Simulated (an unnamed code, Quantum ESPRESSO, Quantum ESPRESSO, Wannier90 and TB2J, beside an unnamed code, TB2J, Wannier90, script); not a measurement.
**TB2J couplings of Fe3Ge against the force theorem without a model**

Aim: the exchange couplings of Fe3Ge from a Wannier model by TB2J, checked against a sum over the plane-wave states themselves.

Method: PBEsol, plane waves, collinear spins, in Quantum ESPRESSO, Wannier90 and TB2J, beside the unnamed code.

This account leaves out most program logs.

In doubt: couplings from runs with rigid moments are approximate, which bears on exchange couplings and what follows from them.

### Step 1. The structure

It takes space group Fm-3m (No. 225, cubic). Conventional cell: a = 5.751 Å, b = 5.751 Å, c = 5.751 Å, α = 90.00°, β = 90.00°, γ = 90.00°. Nearest to Fe lie 8 Fe at 2.49 Å. Nearest to Fe lie 4 Ge at 2.49 Å and 4 Fe at 2.49 Å. Ge has 8 Fe at 2.49 Å nearest. Farther neighbours are not listed.

The cell is taken from the Materials Project. The cell comes from a database of computed structures and need not be a phase that has been made.

### Step 2. Self-consistent run

Isotropic couplings come from the two spin channels of a collinear state, so this run has no spin–orbit coupling. It also sets the energy scale for the windows.

Starting order: signs ++− on the magnetic atoms.

Contents of scf.in:

```
&control
  calculation = 'scf', prefix = 'w', outdir = './tmp', pseudo_dir = './pseudo'
/
&system
  ibrav = 0, nat = 4, ntyp = 3
  ecutwfc = 68
  occupations = 'smearing', smearing = 'fd', degauss = 0.003675
  nbnd = 51
  nspin = 2
  starting_magnetization(1) = 0.262
  starting_magnetization(2) = -0.262
/
&electrons
  conv_thr = 1e-09, mixing_beta = 0.4, mixing_mode = 'plain', electron_maxstep = 100
/
CELL_PARAMETERS angstrom
 0.00000000 2.87558543 2.87558543
 2.87558543 0.00000000 2.87558543
 2.87558543 2.87558543 0.00000000
ATOMIC_SPECIES
 Fe1 1.0 Fe.upf
 Fe2 1.0 Fe.upf
 Ge 1.0 Ge.upf
ATOMIC_POSITIONS crystal
 Fe1 0.50000000 0.50000000 0.50000000
 Fe1 0.25000000 0.25000000 0.25000000
 Fe2 0.75000000 0.75000000 0.75000000
 Ge 0.00000000 0.00000000 0.00000000
K_POINTS automatic
 5 5 5 0 0 0
```

Started as:

```
> OMP_NUM_THREADS=1 mpirun -n 2 pw.x -nk 2 -in scf.in > scf.out
```

Numbers from this step:

| Quantity | Value |
| --- | --- |
| Fermi energy | 18.52 eV |
| magnetization | 6.2 μB |
| absolute magnetization | 6.62 μB |

Spin moment in the sphere by atom:

```csv
atom,spin moment in the sphere (μB)
Fe1,2.57
Fe2,1.89
Fe3,1.89
Ge4,-0.05
```

The run ends ferromagnetic; some typed moments changed sign, turned or fell under 0.15 μB.

### Step 3. States on the Wannier mesh

This interface needs every point of a uniform mesh, without symmetry, and many empty states for the outer window.

Contents of nscf.in:

```
&control
  calculation = 'nscf', prefix = 'w', outdir = './tmp', pseudo_dir = './pseudo', verbosity = 'low'
/
&system
  ibrav = 0, nat = 4, ntyp = 3
  ecutwfc = 68
  occupations = 'smearing', smearing = 'fd', degauss = 0.003675
  nbnd = 81
  nspin = 2
  starting_magnetization(1) = 0.262
  starting_magnetization(2) = -0.262
  nosym = .true., noinv = .true.
/
&electrons
  conv_thr = 1e-09, mixing_beta = 0.4, mixing_mode = 'plain', electron_maxstep = 100, diago_full_acc = .true.
/
CELL_PARAMETERS angstrom
 0.00000000 2.87558543 2.87558543
 2.87558543 0.00000000 2.87558543
 2.87558543 2.87558543 0.00000000
ATOMIC_SPECIES
 Fe1 1.0 Fe.upf
 Fe2 1.0 Fe.upf
 Ge 1.0 Ge.upf
ATOMIC_POSITIONS crystal
 Fe1 0.50000000 0.50000000 0.50000000
 Fe1 0.25000000 0.25000000 0.25000000
 Fe2 0.75000000 0.75000000 0.75000000
 Ge 0.00000000 0.00000000 0.00000000
K_POINTS crystal
64
 0.0000000000 0.0000000000 0.0000000000 0.01562500
 0.0000000000 0.0000000000 0.2500000000 0.01562500
 0.0000000000 0.0000000000 0.5000000000 0.01562500
 ... (the rest of the uniform mesh)
```

Started as:

```
> OMP_NUM_THREADS=1 mpirun -n 2 pw.x -nk 2 -in nscf.in > nscf.out
```

### Step 4. The interface to Wannier90, spin up

Overlaps and projections are written for Wannier90; the same call with spin_component = 'down' serves the other channel.

Contents of pw2wan.in:

```
&inputpp
  outdir = './tmp', prefix = 'w', seedname = 'w_up'
  write_mmn = .true., write_amn = .true., spin_component = 'up'
/
```

Started as:

```
> OMP_NUM_THREADS=1 mpirun -n 2 pw2wannier90.x -in pw2wan.in > pw2wannier90_up.out
```

### Step 5. Wannier90, spin up

The subspace is chosen for smoothness across the zone with the frozen states kept; with no localisation steps the functions are the projections of the trial orbitals on that subspace.

Contents of w_up.win:

```
num_wann = 31
num_bands = 64
exclude_bands = 1-17
dis_win_max = 61.83
dis_froz_max = 20.52
dis_num_iter = 200
dis_conv_tol = 1e-7
dis_mix_ratio = 0.8
num_iter = 0
conv_tol = 1e-6
conv_window = 4
num_print_cycles = 50
guiding_centres = true
write_hr = true
write_xyz = true
begin projections
f=0.500000,0.500000,0.500000:s;p;d
f=0.250000,0.250000,0.250000:s;p;d
f=0.750000,0.750000,0.750000:s;p;d
f=0.000000,0.000000,0.000000:s;p
end projections
begin unit_cell_cart
ang
 0.00000000 2.87558543 2.87558543
 2.87558543 0.00000000 2.87558543
 2.87558543 2.87558543 0.00000000
end unit_cell_cart
begin atoms_frac
Fe 0.50000000 0.50000000 0.50000000
Fe 0.25000000 0.25000000 0.25000000
Fe 0.75000000 0.75000000 0.75000000
Ge 0.00000000 0.00000000 0.00000000
end atoms_frac
mp_grid = 4 4 4
begin kpoints
 0.0000000000 0.0000000000 0.0000000000
 0.0000000000 0.0000000000 0.2500000000
 0.0000000000 0.0000000000 0.5000000000
 ... (the rest of the uniform mesh)
end kpoints
```

Started as:

```
> OMP_NUM_THREADS=1 mpirun -n 2 wannier90.x w_up > wannier90_up.out
```

Wannier90's subspace iteration was stopped at its cap, which is common practice; the check of the interpolation is the first test of the model.

Numbers from this step:

```yaml
gauge_invariant_spread: 18.70 Å²
diagonal_spread: 0.001455 Å²
off_diagonal_spread: 15.54 Å²
total_spread: 34.24 Å²
```

Interpolated by postw90 (geninterp) along a path through the zone, the model misses the run's bands near the Fermi energy by 14 meV r.m.s. (90 meV at most).

### Step 6. Wannier90, spin down

w_dn.win is the same file as w_up.win; the overlaps are those of the other spin channel.

Started as:

```
> OMP_NUM_THREADS=1 mpirun -n 2 wannier90.x w_dn > wannier90_dn.out
```

Wannier90's subspace iteration was stopped at its cap, which is common practice; the check of the interpolation is the first test of the model.

Numbers from this step:

| Quantity | Value |
| --- | --- |
| gauge-invariant spread | 19.15 Å² |
| diagonal spread | 0.001933 Å² |
| off-diagonal spread | 16.20 Å² |
| total spread | 35.35 Å² |

Interpolated by postw90 (geninterp) along a path through the zone, the model misses the run's bands near the Fermi energy by 4.4 meV r.m.s. (20 meV at most).

### Step 7. Couplings by TB2J, mesh 7×7×7

TB2J builds Green's functions from the two spin models and rotates the on-site exchange splitting of each magnetic atom.

Started as:

```
> OMP_NUM_THREADS=1 wann2J.py --posfile POSCAR --efermi 18.5176 --kmesh 7 7 7 --elements Fe --prefix_up w_up --prefix_down w_dn --emin -13.1 --nz 60 --rcut 8 --np 1 --output_path TB2J_results > tb2j.out
```

exchange.out, its first lines:

```text
==========================================================================================
Information:
Exchange parameters generated by TB2J 0.9.22
 Input from collinear Wannier90 data.
 Tight binding data from ./.
 Prefix of wannier function files:w_up and w_dn.
Warning: Please check if the noise level of Wannier function Hamiltonian to make sure it is much smaller than the exchange values.

Wannier90 WS interpolation: global ndegen Wigner-Seitz weights (scheme 1).

==========================================================================================
Cell (Angstrom):
0.00000000  2.87558543  2.87558543
2.87558543  0.00000000  2.87558543
2.87558543  2.87558543  0.00000000

==========================================================================================
Atoms:
(Note: charge and magmoms only count the wannier functions.)
Atom number        x             y             z       w_charge  w_magmom
Fe1             2.87558543    2.87558543    2.87558543    8.0096    2.5615
Fe2             1.43779271    1.43779271    1.43779271    8.5191    1.9062
Fe3             4.31337814    4.31337814    4.31337814    8.6965    1.8229
Ge1             0.00000000    0.00000000    0.00000000    2.9409   -0.0579
Total                                                    28.1661    6.2327

==========================================================================================
Orbitals used in decomposition:
The name of the orbitals for the decomposition:
Fe1 : ['orb_1', 'orb_2', 'orb_3', 'orb_4', 'orb_5', 'orb_6', 'orb_7', 'orb_8', 'orb_9']
Fe2 : ['orb_1', 'orb_2', 'orb_3', 'orb_4', 'orb_5', 'orb_6', 'orb_7', 'orb_8', 'orb_9']
Fe3 : ['orb_1', 'orb_2', 'orb_3', 'orb_4', 'orb_5', 'orb_6', 'orb_7', 'orb_8', 'orb_9']

==========================================================================================
Exchange:
    i      j          R        J_iso(meV)          vector          distance(A)
----------------------------------------------------------------------------------------
   Fe1   Fe3   ( -1,   0,   0) 15.2095   ( 1.438, -1.438, -1.438)  2.490
J_iso: 15.2095
Combined J tensor (meV) [J = Jiso*I + DMI_antisymmetric + Jani_symmetric]:
[[15.209  0.     0.   ]
 [ 0.    15.209  0.   ]
 [ 0.     0.    15.209]]
----------------------------------------------------------------------------------------
   Fe2   Fe1   ( -1,   0,   0) 18.2269   ( 1.438, -1.438, -1.438)  2.490
J_iso: 18.2269
Combined J tensor (meV) [J = Jiso*I + DMI_antisymmetric + Jani_symmetric]:
[[18.227  0.     0.   ]
 [ 0.    18.227  0.   ]
 [ 0.     0.    18.227]]
----------------------------------------------------------------------------------------
   Fe1   Fe3   (  0,  -1,   0) 15.2095   (-1.438,  1.438, -1.438)  2.490
J_iso: 15.2095
Combined J tensor (meV) [J = Jiso*I + DMI_antisymmetric + Jani_symmetric]:
[[15.209  0.     0.   ]
 [ 0.    15.209  0.   ]
 [ 0.     0.    15.209]]
----------------------------------------------------------------------------------------
   Fe2   Fe1   (  0,  -1,   0) 18.2269   (-1.438,  1.438, -1.438)  2.490
J_iso: 18.2269
```

### Step 8. The force theorem without a model

The same theorem can be summed over the plane-wave states with the whole exchange field, which needs no model and serves as the reference.

Contents of input.yaml:

```yaml
crystal:
  lattice:
    - [0.0, 2.8755854299, 2.8755854299]
    - [2.8755854299, 0.0, 2.8755854299]
    - [2.8755854299, 2.8755854299, 0.0]
  atoms:
    - { symbol: Fe, position: [0.5, 0.5, 0.5], spin: 2.8 }
    - { symbol: Fe, position: [0.25, 0.25, 0.25], spin: 2.8 }
    - { symbol: Fe, position: [0.75, 0.75, 0.75], spin: -2.8 }
    - { symbol: Ge, position: [0.0, 0.0, 0.0] }
magnetization:
  spin_polarized: true
kpoints:
  mp_grid: { grid: [5, 5, 5] }
scf:
  occupations: { method: fermi_dirac, width: 0.1 }
  max_iter: 120
hamiltonian:
  xc: pbesol
output:
  eigenstates:
    nscf_kmesh: { grid: [8, 8, 8] }
    top_band: c93
    exchange_couplings: { magnetic: [{ species: Fe }], moments: rigid }
```

Started as:

```
> dft run input.yaml --threads 2 --pin off --max-ram 5120MiB --backend cpu --events-out ev --progress --plain --runs-dir out
```

Run time: 84 s. Hardware: 2 threads; peak memory 0.56 GiB.

Both sets by shell (meV; means, or a range where the pairs of a shell differ clearly):

```csv
pair,distance (Å),pairs,TB2J,without a model
Fe-Fe,2.490,16,15.2 to 20.3,20.7
Fe-Fe,2.876,12,4.04 to 11.8,5.35
Fe-Fe,4.067,36,-2.52 to 0.675,-3.00 to 0.664
Fe-Fe,4.769,48,0.0624 to 0.574,0.698
Fe-Fe,4.981,16,-3.67 to 0.616,-2.25 to 1.00
Fe-Fe,5.751,18,0.0214 to 0.120,-0.284 to -0.177
Fe-Fe,6.267,48,0.0457 to 0.471,0.277
Fe-Fe,6.430,48,-0.341 to 0.137,-0.161
```

### Step 9. Summary of results

| Item | Value |
| --- | --- |
| J of Fe-Fe at 2.490 Å, TB2J (E = −Σ J e·e, ordered pairs) | 15.2 to 20.3 meV |
| J of Fe-Fe at 2.490 Å, without a model | 20.7 meV |
| r.m.s. difference over the listed pairs | 28 % of the reference |

What this shows: For the strongest shell of the reference, Fe-Fe at 2.490 Å, TB2J gives 15.2 to 20.3 meV and the sum without a model 20.7 meV; over all listed pairs the two differ by 28 % of the reference (r.m.s.). Bonds that the symmetry of this state makes equal differ in TB2J by up to 38 % of its largest coupling, so the Wannier model or TB2J's handling of it breaks the symmetry, and the couplings can't be used. TB2J takes the on-site part of the exchange splitting and leaves out spin-dependent hoppings, so its couplings hang on the Wannier functions; known faults of TB2J with misplaced Wannier centres can add to a miss. The reference is free of that choice, but its convergence in the mesh wasn't tested. Potentials (norm-conserving and PAW), meshes and smearings (0.05 and 0.1 eV) differ too, and the largest site moments are 2.57 and 2.55 μB. Both rotate rigid moments at a frozen potential, which can miss size and sign. The run left the typed order; the couplings belong to the state that it reached.

[Logs and program files are shortened in this print: banners, set-up blocks, solver, clock and traceback lines can be left out without a mark of their own.]

[Logs are printed without paths, hosts, clocks, repeated set-up lines and the standing remarks that a program may print on its own settings, such as how far it seeks lower states.]

[Hosts, paths, dates, database ids (printed as entryN), source tags and the programs' standing remarks are cut or masked in the printed files.]

[Where a cell is said to come from a database of computed structures, the database is the Materials Project.]

[Lattice constants of own cells that a recipe calls measured were typed without a cited source.]

[This study's Quantum ESPRESSO runs used version 7.5.]
